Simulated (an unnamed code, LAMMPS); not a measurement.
# Amorphous 35La2O3-65GeO2 (mol %) (96 atoms): geometry optimisation

Aim: bring amorphous 35La2O3-65GeO2 (mol %) (96 atoms) to a nearby minimum of the energy and see what moves.

Method: Kohn-Sham DFT, PBE, PAW (set soft_2), plane waves, in the unnamed code.

**1. The structure**

The cell holds 96 atoms: 18 La, 17 Ge and 61 O. Its edges and angles: a = 11.702 Å, b = 11.702 Å, c = 11.702 Å, α = 90.0°, β = 90.0°, γ = 90.0°. 96 atoms (18 Nd, 17 Ge, 61 O) placed at random at 5.25 g/cm³, melted at 5000 K for 10 ps at fixed volume with the Morse and Coulomb pair potential with partial charges (Pedone, Malavasi, Menziani, Cormack and Segre, J. Phys. Chem. B 110, 11780 (2006)). Quenched from 5000 K to 300 K at 50 K/ps and fixed volume, held 10 ps at zero pressure, then minimised at fixed cell. Then Nd was replaced by La and the cell scaled by 1.016 (the potential has no terms for the new elements, so the cell is a start for a DFT relaxation).

Before any run, some limits are plain. The quench rate of 50 K/ps far exceeds what a furnace or splat quench reaches, so expect more defects and frozen-in strain than in a real sample. The network of bonds at the start is that of the classical potential that made the cell. Sampling is at Γ alone, for a cell whose shortest periodic width is 12 Å. Spin–orbit coupling is left out, which matters for the levels of the heavy elements.

**2. The classical run that made the cell**

A classical potential supplies the starting structure, since it reaches far longer times than DFT.

This step: classical MD, Morse and Coulomb pair potential with partial charges (Pedone, Malavasi, Menziani, Cormack and Segre, J. Phys. Chem. B 110, 11780 (2006)) (LAMMPS 22 Jul 2025 - Update 4).

File in.lmp:

```
# melt-quench of Nd18Ge17O61
units metal
atom_style charge
boundary p p p
region box block 0 11.5025 0 11.5025 0 11.5025
create_box 3 box
mass 1 144.2420   # Nd
mass 2 72.6300   # Ge
mass 3 15.9990   # O
create_atoms 1 random 18 99633 NULL overlap 1.5 maxtry 2000
create_atoms 2 random 17 99640 NULL overlap 1.5 maxtry 2000
create_atoms 3 random 61 99647 NULL overlap 1.5 maxtry 2000
pair_style hybrid/overlay pedone 5.5 coul/long 8.0
pair_coeff * * coul/long
pair_coeff 1 3 pedone 0.014580 1.825100 3.398717 3   # Nd-O
pair_coeff 2 3 pedone 0.158118 2.294230 2.261313 5   # Ge-O
pair_coeff 3 3 pedone 0.042395 1.379316 3.618701 22   # O-O
set type 1 charge 1.8
set type 2 charge 2.4
set type 3 charge -1.2
kspace_style pppm 1.0e-4
neigh_modify delay 0 every 1 check yes
thermo_style custom step time temp pe press density
thermo_modify norm yes
timestep 0.002
thermo 100
min_style cg
minimize 1e-4 1e-4 200 2000
reset_timestep 0
velocity all create 5000 99634 mom yes dist gaussian
fix lim all nve/limit 0.05
fix lan all langevin 5000 5000 0.2 99635 zero yes
thermo 500
run 1000 post no
# [... 10 lines left out ...]
thermo 1666
fix md all npt temp 300 300 0.2 iso 0 0 2
run 5000 post no
unfix md
thermo 100
min_style cg
minimize 0 1e-3 2000 20000
write_dump all custom glass.dump id type xs ys zs modify sort id
```

Started as:

```bash
$ lmp -in in.lmp -log none -nocite
```

Numbers of over 12 decimals in the logs are rounded to 6 here.

The log of the run:

```text
LAMMPS (22 Jul 2025 - Update 4)
Created orthogonal box = (0 0 0) to (11.5025 11.5025 11.5025)
Created 18 atoms
Created 17 atoms
Created 61 atoms
PPPM initialization ...
  G vector (1/distance) = 0.37731289
  grid = 12 12 12
  estimated relative force accuracy = 7.0149885e-05
   Step          Time           Temp          PotEng         Press         Density
         0   0              0             -3.1138065      680607.43      5.2450171
        89   0.178          0             -13.339484     -1018.239       5.2450171
Minimization stats:
  Stopping criterion = energy tolerance
  Energy initial, next-to-last, final =
     -3.11380645511578  -13.3386926858296  -13.3394840248683
  Force two-norm initial, final = 280.77106 1.8254725
  Iterations, force evaluations = 89 119
   Step          Time           Temp          PotEng         Press         Density
         0   0              5000          -13.339484      42074.155      5.2450171
       500   1              2541.6297     -12.997103      25660.553      5.2450171
      1000   2              2307.7501     -13.086366      9675.6625      5.2450171
   Step          Time           Temp          PotEng         Press         Density
[... 2 lines left out ...]
      2499   4.998          4553.3787     -12.714661      82750.403      5.2450171
      3332   6.664          5111.6635     -12.69482       82439.636      5.2450171
      4165   8.33           5228.823      -12.67719       88851.482      5.2450171
      4998   9.996          4106.5206     -12.659393      60082.056      5.2450171
      5831   11.662         5583.0265     -12.649743      98043.834      5.2450171
[... 1 line left out ...]
   Step          Time           Temp          PotEng         Press         Density
[... 12 lines left out ...]
   Step          Time           Temp          PotEng         Press         Density
[... 3 lines left out ...]
     56644   113.288        306.31705     -13.41765       2890.2318      5.2553358
     58000   116            277.50697     -13.409348      2170.9634      5.2237338
   Step          Time           Temp          PotEng         Press         Density
     58000   116            277.50697     -13.409348      2171.0503      5.2237338
     58017   116.034        277.50697     -13.456608     -1508.517       5.2237338
Minimization stats:
  Stopping criterion = linesearch alpha is zero
  Energy initial, next-to-last, final =
     -13.4093476368423  -13.4566076723905  -13.4566076723905
  Force two-norm initial, final = 13.314948 0.60623543
  Iterations, force evaluations = 17 67
```

**3. Single point at the start**

A single point comes first, to see the forces before anything moves.

File input.yaml:

```yaml
crystal:
  lattice:
    - [11.70239, 0.0, 0.0]
    - [0.0, 11.70239, 0.0]
    - [0.0, 0.0, 11.70239]
  atoms:
    - { symbol: La, position: [0.49085, 0.66038, 0.75742] }
    - { symbol: La, position: [0.09918, 0.33785, 0.02884] }
    - { symbol: La, position: [0.4295, 0.4535, 0.11099] }
    - { symbol: La, position: [0.47294, 0.78443, 0.25989] }
    - { symbol: La, position: [0.35663, 0.12247, 0.07584] }
    - { symbol: La, position: [0.79712, 0.39618, 0.22287] }
    - { symbol: La, position: [0.763, 0.177, 0.4997] }
    - { symbol: La, position: [0.1565, 0.90442, 0.26043] }
    - { symbol: La, position: [0.26965, 0.74698, 0.016] }
    - { symbol: La, position: [0.84906, 0.67184, 0.69369] }
    - { symbol: La, position: [0.19038, 0.55137, 0.27397] }
    - { symbol: La, position: [0.96235, 0.26289, 0.72721] }
    - { symbol: La, position: [0.97136, 0.63627, 0.05374] }
    - { symbol: La, position: [0.23766, 0.32356, 0.62263] }
    - { symbol: La, position: [0.86428, 0.68416, 0.37213] }
    - { symbol: La, position: [0.96702, 0.92839, 0.54663] }
    - { symbol: La, position: [0.73971, 0.00035, 0.76735] }
    - { symbol: La, position: [0.63376, 0.07608, 0.22218] }
    - { symbol: Ge, position: [0.9925, 0.86755, 0.87755] }
    - { symbol: Ge, position: [0.8918, 0.9792, 0.24363] }
    - { symbol: Ge, position: [0.67233, 0.4258, 0.66871] }
    - { symbol: Ge, position: [0.4094, 0.04152, 0.74293] }
    - { symbol: Ge, position: [0.63505, 0.87025, 0.5169] }
    - { symbol: Ge, position: [0.11373, 0.54271, 0.82667] }
    - { symbol: Ge, position: [0.54573, 0.89766, 0.95933] }
    - { symbol: Ge, position: [0.75667, 0.79787, 0.05865] }
    - { symbol: Ge, position: [0.58133, 0.51808, 0.40338] }
    - { symbol: Ge, position: [0.787, 0.25611, 0.96768] }
    - { symbol: Ge, position: [0.17682, 0.67656, 0.57805] }
    - { symbol: Ge, position: [0.46161, 0.27012, 0.36836] }
    - { symbol: Ge, position: [0.66654, 0.52228, 0.97521] }
    - { symbol: Ge, position: [0.29402, 0.91978, 0.51419] }
    - { symbol: Ge, position: [0.94861, 0.43432, 0.47111] }
    - { symbol: Ge, position: [0.16259, 0.0897, 0.8511] }
    - { symbol: Ge, position: [0.44887, 0.32369, 0.82267] }
    - { symbol: O, position: [0.74968, 0.23025, 0.11078] }
    - { symbol: O, position: [0.04921, 0.36796, 0.55706] }
    - { symbol: O, position: [0.37914, 0.00262, 0.60255] }
    - { symbol: O, position: [0.93273, 0.25285, 0.93631] }
    - { symbol: O, position: [0.78578, 0.3331, 0.64699] }
    - { symbol: O, position: [0.15628, 0.97183, 0.48576] }
    - { symbol: O, position: [0.90755, 0.85665, 0.75328] }
    - { symbol: O, position: [0.59949, 0.45799, 0.54023] }
    - { symbol: O, position: [0.29098, 0.92532, 0.11398] }
    - { symbol: O, position: [0.04234, 0.00657, 0.87115] }
    - { symbol: O, position: [0.95336, 0.44977, 0.11055] }
    - { symbol: O, position: [0.17509, 0.60059, 0.70591] }
    - { symbol: O, position: [0.26952, 0.79311, 0.59201] }
    - { symbol: O, position: [0.28604, 0.0087, 0.82508] }
    - { symbol: O, position: [0.55992, 0.79405, 0.62087] }
    - { symbol: O, position: [0.24233, 0.39095, 0.16529] }
    - { symbol: O, position: [0.52221, 0.9839, 0.81996] }
    - { symbol: O, position: [0.14533, 0.16752, 0.72617] }
    - { symbol: O, position: [0.36132, 0.63757, 0.16722] }
    - { symbol: O, position: [0.73327, 0.15754, 0.87519] }
    - { symbol: O, position: [0.0991, 0.39632, 0.81383] }
    - { symbol: O, position: [0.82262, 0.71573, 0.178] }
    - { symbol: O, position: [0.11528, 0.78775, 0.89234] }
    - { symbol: O, position: [0.86692, 0.32927, 0.404] }
    - { symbol: O, position: [0.9489, 0.87565, 0.34003] }
    - { symbol: O, position: [0.97307, 0.59485, 0.83608] }
    - { symbol: O, position: [0.5239, 0.01436, 0.05293] }
    - { symbol: O, position: [0.49432, 0.41558, 0.32931] }
    - { symbol: O, position: [0.74412, 0.6484, 0.97834] }
    - { symbol: O, position: [0.43669, 0.301, 0.96918] }
    - { symbol: O, position: [0.43507, 0.19058, 0.24463] }
    - { symbol: O, position: [0.22062, 0.59406, 0.46547] }
    - { symbol: O, position: [0.59635, 0.90352, 0.37642] }
    - { symbol: O, position: [0.04117, 0.73609, 0.55885] }
    - { symbol: O, position: [0.40842, 0.19039, 0.76058] }
    - { symbol: O, position: [0.6347, 0.47768, 0.11613] }
    - { symbol: O, position: [0.11568, 0.71873, 0.17857] }
    - { symbol: O, position: [0.90735, 0.82136, 0.99007] }
    - { symbol: O, position: [0.52235, 0.6501, 0.39671] }
    - { symbol: O, position: [0.59837, 0.21701, 0.39632] }
    - { symbol: O, position: [0.72008, 0.53151, 0.35164] }
    - { symbol: O, position: [0.19747, 0.17265, 0.9685] }
    - { symbol: O, position: [0.32996, 0.87986, 0.37527] }
    [... 12 atom lines left out ...]
    - { symbol: O, position: [0.9996, 0.51972, 0.35793] }
    - { symbol: O, position: [0.52701, 0.53722, 0.92369] }
    - { symbol: O, position: [0.59829, 0.80256, 0.09735] }
    - { symbol: O, position: [0.81632, 0.06676, 0.33682] }
    - { symbol: O, position: [0.7445, 0.39896, 0.9359] }
    - { symbol: O, position: [0.7838, 0.93973, 0.14748] }
kpoints:
  mp_grid: { grid: [1, 1, 1] }
hamiltonian:
  xc: pbe
scf:
  occupations: { method: gaussian, width: 0.05 }
output:
  forces: true
```

Started as:

```bash
$ dft run input.yaml --threads 8 --pin off --max-ram 15872MiB --backend cpu --events-out ev --progress --plain --runs-dir out
```

The log of the run:

```text
Engine: dft, aarch64-unknown-linux-gnu
Pseudopotentials: kind: paw
Pseudopotential: La, paw, valence charge 11, recommended cutoff 420 eV (normal), La.paw
Pseudopotential: Ge, paw, valence charge 14, recommended cutoff 420 eV (normal), Ge.paw
Pseudopotential: O, paw, valence charge 6, recommended cutoff 420 eV (normal), O.paw
[... 5 lines on functional and potentials left out ...]
Crystal: 96 atoms, lattice volume = 1602.595 Å³
Basis set: ecut = 420 eV, 31439 PW (Γ), exchange–correlation on 160×160×160 points (8 copies of the dense FFT grid, shifted against one another)
Bands: 497, of which v1, the nominal top of the filled ones, is band 401 counted from 1 (400 counted from 0)
Symmetry: 1 space group operations
Space group: P1 (ITA 1), of the structure as read, at distance tolerance 1.2e-4 Å
k-points: 1
[... 7 lines on functional and potentials left out ...]
Initial density: superposition of atomic densities (neutral atoms: chi_scale 0, normalization atom), corrected by the library's trained network
Initial wavefunctions: pseudopotential atomic-orbital guess
Functional: x = pbe(κ = 0.804, μ = 0.219515), c = pbe(β = 0.066725)
SCF iter   1: F=—  HF=-220210.361544 eV  |F-HF|=—  |Δ(HF+E_count)|=         —  Δρ=3.12e-3  dr2=1.72e-1  ethr=1.77e-3  ⟨swp⟩=5.0  Hψ=2000  notcnv=0
preconditioner: auto → Resta (q_TF=auto, 2.431 Å⁻¹)  ε∞=3.8  [insulator: Δε(μ)=3.066 eV  Ē_g=15.397 eV  σ=0.050 eV  W_gap=1.00  n_scr=388 (ndim 8)  ℏωp=25.7 eV  f_vac=0.140  D(μ)=0.00/eV (n_scr^D=0)  ε∞_Penn≈3.8]
SCF iter   2: F=—  HF=-220210.353645 eV  |F-HF|=—  |Δ(HF+E_count)|=   7.90e-3  Δρ=1.63e-3  dr2=2.98e-2  ethr=2.14e-5  ⟨swp⟩=2.0  Hψ=975  notcnv=0  defer=89
SCF iter   3: F=—  HF=-220210.357594 eV  |F-HF|=—  |Δ(HF+E_count)|=   3.95e-3  Δρ=7.15e-4  dr2=9.23e-3  ethr=3.71e-6  ⟨swp⟩=2.0  Hψ=654  notcnv=0  defer=57
automatic band count: iteration 3 solves 465 bands in place of 497: the levels show a gap, and the empty bands left out lie too high to hold charge; the band table lists the bands solved (type scf.n_extra_bands for more)
SCF iter   4: F=—  HF=-220210.360314 eV  |F-HF|=—  |Δ(HF+E_count)|=   2.72e-3  Δρ=2.39e-4  dr2=9.35e-4  ethr=1.15e-6  ⟨swp⟩=2.0  Hψ=673  notcnv=0  defer=57
SCF iter   5: F=—  HF=-220210.360459 eV  |F-HF|=—  |Δ(HF+E_count)|=   1.45e-4  Δρ=1.28e-4  dr2=2.78e-4  ethr=1.17e-7  ⟨swp⟩=2.0  Hψ=675  notcnv=0  defer=57
SCF iter   6: F=—  HF=-220210.360526 eV  |F-HF|=—  |Δ(HF+E_count)|=   6.73e-5  Δρ=4.56e-5  dr2=3.67e-5  ethr=3.47e-8  ⟨swp⟩=2.0  Hψ=802  notcnv=0  defer=57
SCF iter   7: F=—  HF=-220210.360764 eV  |F-HF|=—  |Δ(HF+E_count)|=   2.38e-4  Δρ=2.21e-5  dr2=8.11e-6  ethr=4.57e-9  ⟨swp⟩=2.0  Hψ=808  notcnv=0  defer=57
SCF iter   8: F=—  HF=-220210.360770 eV  |F-HF|=—  |Δ(HF+E_count)|=   5.40e-6  Δρ=8.35e-6  dr2=1.25e-6  ethr=1.01e-9  ⟨swp⟩=2.0  Hψ=673  notcnv=0  defer=57
SCF iter   9: F=—  HF=-220210.360771 eV  |F-HF|=—  |Δ(HF+E_count)|=   1.15e-6  Δρ=3.77e-6  dr2=2.66e-7  ethr=1.56e-10  ⟨swp⟩=3.0  Hψ=809  notcnv=0  defer=57
SCF iter  10: F=-220210.360771 eV  HF=-220210.360771 eV  |F-HF|=4.14e-8  |Δ(HF+E_count)|=   2.12e-7  Δρ=1.60e-6  dr2=4.82e-8  ethr=1.25e-11  ⟨swp⟩=4.0  Hψ=1661  notcnv=0
SCF 1 converged in 10 iterations: F = -220210.360771 eV  dr2 = 4.82e-8
  greatest PAW one-centre occupation: 0.999 electrons in one spin orbital (limit 2), on the Ge atom at site 25 (counted from 0), in its partial waves of l = 2
SCF converged after 10 iterations
Free energy (F): -220210.360771 eV
Harris-Foulkes:  -220210.360771 eV  (|F-HF|=4.14e-8)
Internal energy: -220210.360771 eV  (E = F + TS)
E sigma→0 (E₀):  -220210.360771 eV
Fermi energy:    7.576901 eV
--- Per-component energies (eV) ---
  E_band       = -4661.184969
  E_kinetic    = 16048.466643
  E_local      = -89924.439321  (includes V_loc(G=0)·N_el)
  E_nonlocal   = 11909.055651
  E_hartree    = 37817.441127
  E_xc         = -8284.236921
  E_vxc        = -9487.324448  (∫ρ·V_xc dr)
  E_paw        = -141603.754610  (= ΣΔE_a)
  E_vpaw       = -8841.970414  (= ΣTr[D̂ρ^β])
  E_aug_tail   = 0.154217  (compensation charges beyond the density's cutoff)
  E_ewald      = -46173.047557
  E_smearing   = -0.000000  (= −TS)
  E_closure    = 0.000000  (closes the sum)
  Σ components = -220210.360771   (vs F -220210.360771, Δ=0.00e0)
--- Forces (eV/Å), atoms counted from 1 ---
  atom   1  La     0.70257016    -0.10741780    -0.29181941
  atom   2  La    -0.59442197     0.93954504    -0.42586151
  atom   3  La     1.04676533     0.08556441    -0.37006252
  atom   4  La     0.59310978    -0.61165772     0.72857575
  atom   5  La     0.19575547    -0.55992736    -0.46460995
  atom   6  La    -0.01025558     0.31434475    -0.52803059
  atom   7  La    -0.46734323     0.46585735    -0.14252990
  atom   8  La    -0.83031997     0.14667115     0.23138640
  atom   9  La    -0.50304121     0.51535327    -0.53454743
  atom  10  La     0.44400305    -1.45727431     0.00759347
  atom  11  La    -0.24783005     0.17899148     0.93269614
  atom  12  La    -0.92319025     0.39940616     0.85747513
  atom  13  La    -0.17453338     0.01823816    -0.95728824
  atom  14  La     1.15417536     0.36314509     0.21002258
[...]
atom  95  O      0.60327863     0.28654982    -0.95187017
  atom  96  O     -1.20456306     0.19032997    -0.52907629
  max |Σ_I F_I| component: 6.48e-5 eV/Å
```

It took 10 s on 8 threads of Arm Neoverse V2, shared host; peak memory 2.5 GiB.

Reading the cycles: dr2 is the Hartree energy of the density residual (eV), the measure of convergence; HF is the Harris–Foulkes estimate of the energy, which meets the free energy F at convergence.

Read from the output:

| Quantity | Value |
| --- | --- |
| free energy | -220210.3608 eV |
| free energy per atom | -2293.8579 eV/atom |
| SCF cycles | 10 |
| r.m.s. force component | 0.6952 eV/Å |
| longest force | 1.88 eV/Å |
| Fermi energy | 7.577 eV |

The r.m.s. force component of 0.70 eV/Å sets the starting point.

Neighbours are counted within 3.19 Å (O-La), 2.27 Å (O-Ge).

Length of the force by element and coordination:

```tsv
element	coordination	atoms	mean length of the force (eV/Å)	spread	least	most
Ge	all	17	1.02	0.382	0.156	1.55
Ge	4	15	0.996	0.398	0.156	1.55
Ge	5	1	1.22	0	1.22	1.22
Ge	6	1	1.26	0	1.26	1.26
La	all	18	0.952	0.266	0.417	1.52
La	4	1	0.768	0	0.768	0.768
La	5	3	0.783	0.151	0.615	0.982
La	6	11	1.07	0.242	0.675	1.52
La	7	2	0.650	0.234	0.417	0.884
La	8	1	0.973	0	0.973	0.973
O	all	61	1.22	0.422	0.199	1.88
O	2	15	1.41	0.302	0.907	1.87
O	3	36	1.18	0.384	0.199	1.88
O	4	10	1.07	0.579	0.232	1.86
```

(Continued in part 2 of 3.)

[Logs are printed without paths, hosts, clocks, repeated set-up lines and the standing remarks that a program may print on its own settings, such as how far it seeks lower states.]

[Hosts, paths, dates, database ids (printed as entryN), source tags and the programs' standing remarks are cut or masked in the printed files.]
